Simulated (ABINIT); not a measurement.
An input for ABINIT 10.8.3.22 (patched build) (AlP (F-43m)):

```
acell 3*1.0 Angstrom
rprim 
  -0.000000000000 2.725500000000 2.725500000000
  2.725500000000 -0.000000000000 2.725500000000
  2.725500000000 2.725500000000 -0.000000000000
ntypat 2
znucl 13 15
natom 2
typat 1 2
xred 
  0.000000000000 0.000000000000 0.000000000000
  0.250000000000 0.250000000000 0.250000000000
pp_dirpath "pseudos"
pseudos "Al.upf, P.upf"
ecut 18
ngkpt 4 4 4
nshiftk 1
shiftk 0 0 0
kptopt 1
chksymbreak 0
istwfk *1
occopt 1
irdwfk 1
optdriver 3
nband 132
ecuteps 5.5
inclvkb 2
awtr 1
symchi 1
gwcalctyp 1
nfreqre 0
nfreqim 8
gwrpacorr 1
indata_prefix "in"
outdata_prefix "out"
tmpdata_prefix "tmp"
```

The database entry behind the starting cell differs from later determinations by our own check (0.1 to 0.3 % short, probably kX units), so it need not match the best structure at ambient conditions.

```sh
abinit run.abi > log
```

Q: Estimate wall time and host memory on 1 MPI rank of Arm Neoverse V2, shared host.

It took 39 s; on shared hardware allow 19 s to 77 s. Peak host memory was 0.3 GiB.

[Paths, hosts, dates, memory and timing lines, banners, echoed tables and standing remarks are left out of the program output.]

[Logs are printed without paths, hosts, clocks, repeated set-up lines and the standing remarks that a program may print on its own settings, such as how far it seeks lower states.]

[Runs of the session that timed out or met a known fault of the program may be left out.]

[Hosts, paths, dates, database ids (printed as entryN), source tags and the programs' standing remarks are cut or masked in the printed files.]

[G0W0 gaps are taken among the corrected bands and points alone; a level outside them can change the order at an edge.]

[Where the unnamed code stands beside ABINIT at settings called matched, ABINIT's density can come from a denser mesh and the files from another edition; pairs whose starting gaps differed by over 0.03 eV were left out, so agreement reads better than it is.]
